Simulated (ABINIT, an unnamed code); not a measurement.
# TlCl (Pm-3m): bands and cutoff in G0W0 with ABINIT, part 2 of 2

Aim: raise bands and screening cutoff together for TlCl (Pm-3m) and follow gap.

ABINIT 10.8.3; PBE and many-body steps on it, plane waves. Known limits of the many-body steps: not at the basis limit; no spin-orbit coupling; coarse k mesh.

So far. Step 3 (Screening, 4×4×4 mesh, 35 bands, screening to 76.2 eV): Local fields lower ε∞ by 13 %. On a Γ-centred mesh this coarse the value itself is usually too large, while a short band sum pulls it down. Step 4 (35 bands, 76.2 eV): The gap on the mesh goes from 2.08 eV to 3.07 eV, a correction of +0.99 eV.

The database entry behind the starting cell differs from later determinations by our own check (0.1 to 0.3 % short, probably kX units), so it need not match the best structure at ambient conditions.

## (6) 82 bands, 141.5 eV

This step: G0W0 on PBE, plane waves, norm-conserving pseudopotentials.

Input file run.abi:

```
acell 3*1.0 Angstrom
rprim 
  3.834000000000 0.000000000000 0.000000000000
  0.000000000000 3.834000000000 0.000000000000
  0.000000000000 0.000000000000 3.834000000000
ntypat 2
znucl 81 17
natom 2
typat 1 2
xred 
  0.000000000000 0.000000000000 0.000000000000
  0.500000000000 0.500000000000 0.500000000000
pp_dirpath "pseudos"
pseudos "Tl.upf, Cl.upf"
ecut 34
ngkpt 4 4 4
nshiftk 1
shiftk 0 0 0
kptopt 1
chksymbreak 0
istwfk *1
occopt 1
irdwfk 1
optdriver 4
nband 82
gwcalctyp 0
ecutsigx 34
symsigma 1
nkptgw 2
kptgw 
  0.5000000000 0.0000000000 0.0000000000
  0.0000000000 0.0000000000 0.0000000000
bdgw 
  12 17
  12 16
ecuteps 5.2
irdscr 1
ppmodel 1
indata_prefix "in"
outdata_prefix "out"
tmpdata_prefix "tmp"
```

On the command line:

```sh
> OMP_NUM_THREADS=1 mpirun -n 4 abinit run.abi > log
```

Log:

```text
.Version 10.8.3 of ABINIT. v10.8.2 released Aug 2026.

 Symmetries : space group Pm -3 m (#221); Bravais cP (primitive cubic)
[... echo of the input left out ...]
== DATASET  1 ==================================================================
-   mpi_nproc: 4, omp_nthreads: 1 (-1 if OMP is not activated)

--- !DatasetInfo
iteration_state: {dtset: 1, }
dimensions: {natom: 2, nkpt: 10, mband: 82, nsppol: 1, nspinor: 1, nspden: 1, mpw: 3695, }
cutoff_energies: {ecut:  34.0, pawecutdg:  -1.0, }
electrons: {nelect:   2.80000000E+01, charge:   0.00000000E+00, occopt:   1.00000000E+00, tsmear:   1.00000000E-02, }

 SIGMA: Calculation of the GW corrections

 Based on a program developped by R.W. Godby, V. Olevano, G. Onida, and L. Reining.
 Incorporated in ABINIT by V. Olevano, G.-M. Rignanese, and M. Torrent.
.Using double precision arithmetic ; gwpc =  8

[... cell and pseudopotentials left out ...]
--------------------------------------------------------------------------------

 ==== K-mesh for the wavefunctions ====
 Number of points in the irreducible wedge :    10
[... list of points left out ...]
 Together with 48 symmetry operations and time-reversal symmetry
 yields    64 points in the full Brillouin Zone.

 ==== Q-mesh for screening function ====
 Number of points in the irreducible wedge :    10
[... list of points left out ...]
 Together with 48 symmetry operations and time-reversal symmetry
 yields    64 points in the full Brillouin Zone.

 vcoul_init : cutoff-mode = AUXILIARY_FUNCTION
 q-points for optical limit:   1
     1)      0.000010    0.000020    0.000030
 setmesh: FFT mesh size selected  =    40x   40x   40
          total number of points  =        64000

 Number of electrons calculated from density =   28.0000; Expected =   28.0000
[...]
number of omega for Sigma on real axis              0
 max omega for Sigma on real axis  [eV]           0.00
 zcut for avoiding poles [eV]                     0.10

 EPSILON^-1 parameters (SCR file):
 dimension of the eps^-1 matrix on file            203
 dimension of the eps^-1 matrix used               203
 number of plane-waves for wavefunctions          3695
 number of bands                                    82
 number of q-points in IBZ                          10
 number of frequencies                               2
 number of real frequencies                          1
 number of imag frequencies                          1

 matrix elements of self-energy operator (all in [eV])

 Perturbative Calculation

--- !SelfEnergy_ee
iteration_state: {dtset: 1, }
kpoint     : [   0.500,    0.000,    0.000, ]
spin       : 1
KS_gap     :    2.082
QP_gap     :    3.224
Delta_QP_KS:    1.142
data: !SigmaeeData |
     Band     E0 <VxcDFT>   SigX SigC(E0)      Z dSigC/dE  Sig(E)    E-E0       E
       12   3.031 -14.475 -18.756   3.091   0.779  -0.283 -15.402  -0.927   2.104
       13   3.031 -14.475 -18.756   3.091   0.779  -0.283 -15.402  -0.927   2.104
       14   4.127 -14.751 -17.532   1.825   0.798  -0.253 -15.514  -0.763   3.365
[...]
--- !SelfEnergy_ee
iteration_state: {dtset: 1, }
kpoint     : [   0.000,    0.000,    0.000, ]
spin       : 1
KS_gap     :    9.325
QP_gap     :   10.729
Delta_QP_KS:    1.403
data: !SigmaeeData |
     Band     E0 <VxcDFT>   SigX SigC(E0)      Z dSigC/dE  Sig(E)    E-E0       E
[...]
15  11.926  -8.940  -4.482  -3.947   0.828  -0.207  -8.517   0.423  12.349
       16  11.926  -8.940  -4.482  -3.947   0.828  -0.207  -8.517   0.423  12.349

== END DATASET(S) ==============================================================
================================================================================

 -outvars: echo values of variables after computation  --------
           etotal      0.0000000000E+00
            nband          82
             nkpt          10
          spgroup         221
 [... the other variables as echoed above ...]

 Calculation completed.
```

This step gave:

```
G0W0 gap on the points computed              : 3.223 eV
starting gap on the mesh                     : 2.082 eV
k of the valence top                         : 0.5, 0, 0
k of the conduction bottom                   : 0.5, 0, 0
Z at the valence top                         : 0.798
Z at the conduction bottom                   : 0.834
least direct G0W0 gap on the computed points : 3.223 eV
```

Against G0W0 in ABINIT (4×4×4 mesh, 35 bands, screening to 76.2 eV, Godby-Needs plasmon pole), the gap moves by +0.149 eV.

## (7) Screening, 4×4×4 mesh, 182 bands, screening to 217.7 eV

This step: RPA screening on PBE, plane waves, norm-conserving pseudopotentials.

Changes to run.abi since step 6:

```diff
@@ -23,17 +23,8 @@
 irdwfk 1
-optdriver 4
-nband 82
-gwcalctyp 0
-ecutsigx 34
-symsigma 1
-nkptgw 2
-kptgw 
-  0.5000000000 0.0000000000 0.0000000000
-  0.0000000000 0.0000000000 0.0000000000
-bdgw 
-  12 17
-  12 16
-ecuteps 5.2
-irdscr 1
-ppmodel 1
+optdriver 3
+nband 182
+ecuteps 8
+inclvkb 2
+awtr 1
+symchi 1
 indata_prefix "in"
```

Log:

```text
.Version 10.8.3 of ABINIT. v10.8.2 released Aug 2026.

 Symmetries : space group Pm -3 m (#221); Bravais cP (primitive cubic)
[... echo of the input left out ...]
== DATASET  1 ==================================================================
-   mpi_nproc: 4, omp_nthreads: 1 (-1 if OMP is not activated)

--- !DatasetInfo
iteration_state: {dtset: 1, }
dimensions: {natom: 2, nkpt: 10, mband: 182, nsppol: 1, nspinor: 1, nspden: 1, mpw: 3695, }
cutoff_energies: {ecut:  34.0, pawecutdg:  -1.0, }
[...]
--------------------------------------------------------------------------------
[... chi0 elements left out ...]
 For q-point:  0.000010 0.000020 0.000030
  dielectric constant =   5.5098
  dielectric constant without local fields =   6.4585

  Average fulfillment of the sum rule on Im[epsilon] for q-point    1 :     82.70  [%]
[... wings left out ...]
  q-point number  2        q = ( 0.250000, 0.000000, 0.000000) [r.l.u.]
--------------------------------------------------------------------------------
[... chi0 elements left out ...]
  Average fulfillment of the sum rule on Im[epsilon] for q-point    2 :     91.86  [%]

 [... 8 further q-points ...]
```

Numbers from this step:

```
ε∞ with local fields, on this mesh, along the program's q direction : 5.510
the same without local fields                                       : 6.458
plasma frequency                                                    : 26.17 eV
plane waves in the screening matrix                                 : 437
```

## (8) 182 bands, 217.7 eV

This step: G0W0 on PBE, plane waves, norm-conserving pseudopotentials.

Changes to run.abi since step 7:

```diff
@@ -23,8 +23,17 @@
 irdwfk 1
-optdriver 3
+optdriver 4
 nband 182
+gwcalctyp 0
+ecutsigx 34
+symsigma 1
+nkptgw 2
+kptgw 
+  0.5000000000 0.0000000000 0.0000000000
+  0.0000000000 0.0000000000 0.0000000000
+bdgw 
+  12 17
+  12 16
 ecuteps 8
-inclvkb 2
-awtr 1
-symchi 1
+irdscr 1
+ppmodel 1
 indata_prefix "in"
```

Log:

```text
.Version 10.8.3 of ABINIT. v10.8.2 released Aug 2026.

 Symmetries : space group Pm -3 m (#221); Bravais cP (primitive cubic)
[... echo of the input left out ...]
== DATASET  1 ==================================================================
-   mpi_nproc: 4, omp_nthreads: 1 (-1 if OMP is not activated)

--- !DatasetInfo
iteration_state: {dtset: 1, }
dimensions: {natom: 2, nkpt: 10, mband: 182, nsppol: 1, nspinor: 1, nspden: 1, mpw: 3695, }
cutoff_energies: {ecut:  34.0, pawecutdg:  -1.0, }
[...]
Band     E0 <VxcDFT>   SigX SigC(E0)      Z dSigC/dE  Sig(E)    E-E0       E
[...]
15  11.926  -8.940  -4.482  -4.145   0.826  -0.211  -8.682   0.258  12.184
       16  11.926  -8.940  -4.482  -4.145   0.826  -0.211  -8.682   0.258  12.184

== END DATASET(S) ==============================================================
================================================================================

 -outvars: echo values of variables after computation  --------
           etotal      0.0000000000E+00
            nband         182
             nkpt          10
          spgroup         221
 [... the other variables as echoed above ...]

 Calculation completed.
```

This step gave:

```yaml
g0w0_gap_on_the_points_computed: 3.378 eV
starting_gap_on_the_mesh: 2.082 eV
k_of_the_valence_top: 0.5, 0, 0
k_of_the_conduction_bottom: 0.5, 0, 0
least_direct_g0w0_gap_on_the_computed_points: 3.378 eV
```

Against G0W0 in ABINIT (4×4×4 mesh, 82 bands, screening to 141.5 eV, Godby-Needs plasmon pole), the gap moves by +0.155 eV.

## (9) Side by side

```
                run   mesh  bands  screening cutoff (eV)  DFT gap (eV)  gap on the mesh (eV)  direct (eV)  ε∞ used
  35 bands, 76.2 eV  4×4×4     35                   76.2         2.082                 3.074        3.074     5.50
 82 bands, 141.5 eV  4×4×4     82                  141.5         2.082                 3.223        3.223     5.51
182 bands, 217.7 eV  4×4×4    182                  217.7         2.082                 3.378        3.378     5.51
```

## (10) Summary of results

```
35 bands, 76.2 eV   : 3.074 eV
82 bands, 141.5 eV  : 3.223 eV
182 bands, 217.7 eV : 3.378 eV
known limits        : not at the basis limit; no spin-orbit coupling; coarse k mesh
```

**Reading.** From the first rung to the last the gap moves by +0.30 eV. The steps are not yet shrinking, so no limit is drawn. In the G0W0 runs levels were corrected at 2 k points alone, so a gap called «on the mesh» is the least over those, and an edge elsewhere would be missed. The 4×4×4 mesh is coarse for this cell, which bears on the long-range parts of exchange and screening. Where an edge is built on 6p states of lead, bismuth or thallium, scalar-relativistic gaps usually stand too wide, by a few tenths to over one eV. The many-body steps are scalar-relativistic: spin-orbit coupling is not in them.

[Paths, hosts, dates, memory and timing lines, banners, echoed tables and standing remarks are left out of the program output.]

[Logs are printed without paths, hosts, clocks, repeated set-up lines and the standing remarks that a program may print on its own settings, such as how far it seeks lower states.]

[Runs of the session that timed out or met a known fault of the program may be left out.]

[Hosts, paths, dates, database ids (printed as entryN), source tags and the programs' standing remarks are cut or masked in the printed files.]

[G0W0 gaps are taken among the corrected bands and points alone; a level outside them can change the order at an edge.]

[Where the unnamed code stands beside ABINIT at settings called matched, ABINIT's density can come from a denser mesh and the files from another edition; pairs whose starting gaps differed by over 0.03 eV were left out, so agreement reads better than it is.]
